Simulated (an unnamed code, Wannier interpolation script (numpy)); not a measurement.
# YTl: Hall response under strain, part 2 of 2

How sensitive is the Hall response of YTl to the lattice?

unnamed code; PBE, plane waves, spinors with spin–orbit coupling; Wannier interpolation.

So far, spin Hall conductivity: step 4 (interpolation on dense meshes) 36; step 7 (sums over the zone) 52.

**9. Wannier functions**

Level of this step: PBE plane-wave DFT on spinors with spin-orbit coupling, PAW potentials; Wannier functions (unnamed code).

The Wannier step is made anew for this run.

Trial orbitals: Y 5s, Y 5p, Y 4d, Tl 6s and Tl 6p (26 spinor functions). The windows are counted from the Fermi energy of the run before: outer to 28.1 eV above it, frozen to 3.0 eV.

File input.yaml:

```yaml
crystal:
  lattice:
    - [3.67815811, 0.0, 0.0]
    - [0.0, 3.67815811, 0.0]
    - [0.0, 0.0, 3.90104]
  atoms:
    - { symbol: "Y", position: [0.5, 0.5, 0.5] }
    - { symbol: Tl, position: [0.0, 0.0, 0.0] }
kpoints:
  mp_grid: { grid: [6, 6, 6] }
scf:
  occupations: { method: fermi_dirac, width: 0.05 }
  n_extra_bands: 22
  max_iter: 120
hamiltonian:
  xc: pbe
magnetization:
  noncollinear: true
  spin_orbit: true
checkpoint:
  read: ck
output:
  wannier:
    kmesh: [4, 4, 4]
    projections:
      - { species: "Y", l: s, shell: 5 }
      - { species: "Y", l: p, shell: 5 }
      - { species: "Y", l: d, shell: 4 }
      - { species: Tl, l: s, shell: 6 }
      - { species: Tl, l: p, shell: 6 }
    seedname: w
    disentanglement: { window: [2.98, 40.13], frozen_window: [2.98, 15.06] }
```

Started as:

```
dft run input.yaml --threads 2 --pin off --max-ram 5120MiB --backend cpu --events-out ev --progress --plain --runs-dir out
```

Numbers of over 12 decimals in the logs are rounded to 6 here.

Output:

```text
[...]
Crystal: 2 atoms, lattice volume = 52.777 Å³
Basis set: ecut = 420 eV, 1029 PW (Γ)
Bands: 46, of which v1, the nominal top of the filled ones, is band 24 counted from 1 (23 counted from 0)
Symmetry: 16 space group operations + 16 with time reversal
[...]
k-points: 40 of 216
Projection manifold: j_resolved (fully-relativistic pseudo-atomic orbitals)
[...]
k-point 0: bands = [... 20 lower, 11.9387, 11.9387, 11.9504, 11.9504, 13.8751, 13.8751, 15.4777, 15.4777, ... 18 higher]
  k-point 1: bands = [... 20 lower, 11.0415, 11.0415, 11.9590, 11.9590, 13.6144, 13.6144, 14.3358, 14.3358, ... 18 higher]
  k-point 2: bands = [... 20 lower, 9.0477, 9.0477, 11.9769, 11.9769, 12.9788, 12.9788, 13.4355, 13.4355, ... 18 higher]
  k-point 39: bands = [... 20 lower, 9.0524, 9.0524, 9.8143, 9.8143, 9.8253, 9.8253, 16.2891, 16.2891, ... 18 higher]
[key lines of the parts left out:]
SCF converged after 3 iterations
Magnetization: |M| = 0.0000 μB,  M = (+0.0000, +0.0000, +0.0000) μB
Free energy (F): -15330.202216 eV
Fermi energy:    12.061967 eV
```

Run time: 44 s. Hardware: 2 threads of Arm Neoverse V1, shared host; peak memory 0.65 GiB; 86 s of CPU time.

The run warns that some states missed the solver's threshold; the test on the path below shows whether that reached the model.

The run wrote the overlaps, projections and energies for the next step.

**10. Interpolation on dense meshes**

The script again builds its own model from the overlaps and sums it.

File berry.in:

```
seed = w
model = projections
fermi_energy = 12.06197
temperature = 100
threads = 2
electrons = 6
meshes = 20 20 20  44 44 44  68 68 68
reduce_mesh = true
outer_window = 2.98 38.29
frozen_window = 2.98 15.06
subspace_iterations = 15
spread_steps = 150
start = atomic
broadening = 0.2
bands_file = bands.tsv
path = 0 0 0  0 0.5 0  0.5 0.5 0  0 0 0  0 0 0.5  0 0.5 0.5
check_window = 1.5
```

Started as:

```
python berry.py berry.in
```

Output:

```text
Wannier interpolation of Berry-phase quantities

 bands 80, functions 26, k-points 64 (4 4 4), neighbours 6
 states in the outer window: 54 to 60; frozen: 8 to 12
 subspace: Omega_I = 35.7408 A^2 after 15 iterations; least singular value of the projections 9.78e-02; spread descent 38 steps; share on the trial orbitals 0.9851
 total spread 57.7947 A^2
   n      centre (A)                     spread (A^2)
   1    1.8391    1.8391    1.9505     2.4168
   2    1.8391    1.8391    1.9505     2.4168
   3    1.8391    1.8391    1.9505     3.1300
   4    1.8391    1.8391    1.9505     3.1300
   5    1.8391    1.8391    1.9505     3.1521
   6    1.8391    1.8391    1.9505     3.1521
[...]
sums are averaged over 32 operations of the point group (16 with time reversal)
 Fermi level of the model for 6 electrons at 100 K: 12.0595 eV (-2 meV from the typed one)

 bands on the path within 1.5 eV of the Fermi level: miss against the run's own, r.m.s. 12.7 meV, largest 38 meV (798 levels)
 model ready after 7 s

 anomalous Hall conductivity at the Fermi level (S/cm)
   mesh            T = 0: yz          zx          xy    |  T: yz          zx          xy       seconds   points summed
   20   20   20          0.0         0.0         0.0  |         0.0         0.0         0.0       5.1      8000
   44   44   44          0.0         0.0         0.0  |         0.0         0.0         0.0       5.1      8064
   68   68   68          0.0         0.0         0.0  |         0.0         0.0         0.0      16.5     25920
 mesh 20 20 20: spin Hall z:xy x:yz y:zx      56.0      -5.0     -16.1; orbital    1633.2    2166.5    2168.7; Nernst   0.000   0.000   0.000
 mesh 44 44 44: spin Hall z:xy x:yz y:zx      55.5      -7.4     -18.8; orbital    1627.4    2170.5    2156.6; Nernst   0.000   0.000   0.000
 mesh 68 68 68: spin Hall z:xy x:yz y:zx      56.6      -4.7     -15.7; orbital    1630.9    2171.2    2155.5; Nernst   0.000   0.000   0.000
 largest part removed by the averaging on the shifted mesh 20 20 20 (noise of model and mesh): ahc 0, shc 1, ohc 35

 at the Fermi level, T = 100 K: states below 6.001, density of states 1.456 /eV a cell
[...]
plasma energies xx yy zz (eV):    3.701    3.701    3.725
[...]
spin Hall conductivity ((hbar/e) S/cm); rows current, columns field
   x         0.0        0.0        0.0
             0.0        0.0       -4.7
             0.0       15.7        0.0
   y         0.0        0.0        4.7
             0.0        0.0        0.0
           -15.7        0.0        0.0
   z         0.0       56.6        0.0
           -56.6        0.0        0.0
             0.0        0.0        0.0
 orbital (atom-centred) Hall conductivity ((hbar/e) S/cm); rows current, columns field
   x         0.0        0.0        0.0
             0.0        0.0     2171.2
             0.0    -2155.5        0.0
   y         0.0        0.0    -2171.2
             0.0        0.0        0.0
          2155.5        0.0        0.0
   z         0.0     1630.9        0.0
         -1630.9        0.0        0.0
             0.0        0.0        0.0
[...]
done after 33 s
```

Run time: 34 s. Hardware: 2 threads; peak memory 0.24 GiB; 63 s of CPU time.

The model follows the run's bands within 1.5 eV of the Fermi energy to 13 meV r.m.s. and 38 meV at worst, inside the 50 and 400 meV that were set as limits.

On the meshes from coarse to fine the spin Hall component z:xy at 100 K reads 56, 56 and 57 (hbar/e) S/cm. The last step changes it by about 2 %, so at the Fermi energy the sum has settled for this model.

**11. Side by side**

```tsv
run	spin Hall conductivity ((hbar/e) S/cm)	miss along the path near the Fermi energy, r.m.s. (eV)	core-minutes
unstrained	36	0.0198	2.8
volume strain +0.030	52	0.0188	2.7
axial strain +0.040	57	0.0127	3.2
```

The runs together, line z:xy. The spin Hall conductivity, z:xy by shift of the Fermi energy, zero at the neutral filling; values in (hbar/e) S/cm:

```tsv
shift of the Fermi energy (eV)	unstrained	volume strain +0.030	axial strain +0.040
-1.50	-58.3	-73.3	-68.9
-1.35	29.6	11.8	-27.5
-1.20	155	144	35.5
-1.05	183	176	141
-0.95	190	184	161
-0.80	188	184	166
-0.65	160	163	141
-0.50	95.6	106	88.8
-0.35	-23.6	-9.4	-2.7
-0.20	-131	-101	-83
-0.05	4.3	24.7	28.1
0.00	36.1	52	56.6
0.05	66	79.4	76.6
0.20	181	170	114
0.35	74.2	82.2	121
0.50	-57.2	-56.5	33.6
0.65	-168	-173	-118
0.80	-278	-329	-220
0.95	-696	-602	-624
1.05	-337	-160	-642
1.20	111	136	95.7
1.35	133	20.7	223
1.50	-59.3	-98.2	33.9
```

The three components z:xy, x:yz and y:zx, in (ħ/e) S/cm:

```tsv
run	z:xy	x:yz	y:zx
unstrained	36	36	36
volume strain +0.030	52	52	52
axial strain +0.040	57	-5	-16
```

**12. Results**

| Quantity | Value |
| --- | --- |
| spin Hall conductivity z:xy, unstrained | 36 (hbar/e) S/cm |
| spin Hall conductivity z:xy, volume strain +0.030 | 52 (hbar/e) S/cm |
| spin Hall conductivity z:xy, axial strain +0.040 | 57 (hbar/e) S/cm |

In words: The component that moves most, y:zx, spans -16 to 52 (ħ/e) S/cm over the 3 runs whose values stand, and z:xy spans 36 to 57. Atoms moved with the cell and were not relaxed. The key l_leaves_out is set in some of the runs alone, so the orbital Hall values in their logs rest on different operators. Axial strain changes the main axis by the stated share at fixed volume. Only the intrinsic part is computed; wherever there are carriers, scattering adds side-jump and skew parts of either sign.

[Logs and program files are shortened in this print: banners, set-up blocks, solver, clock and traceback lines can be left out without a mark of their own.]

[Logs are printed without paths, hosts, clocks, repeated set-up lines and the standing remarks that a program may print on its own settings, such as how far it seeks lower states.]

[Hosts, paths, dates, database ids (printed as entryN), source tags and the programs' standing remarks are cut or masked in the printed files.]

[Where a cell is said to come from a database of computed structures, the database is the Materials Project.]

[Lattice constants of own cells that a recipe calls measured were typed without a cited source.]
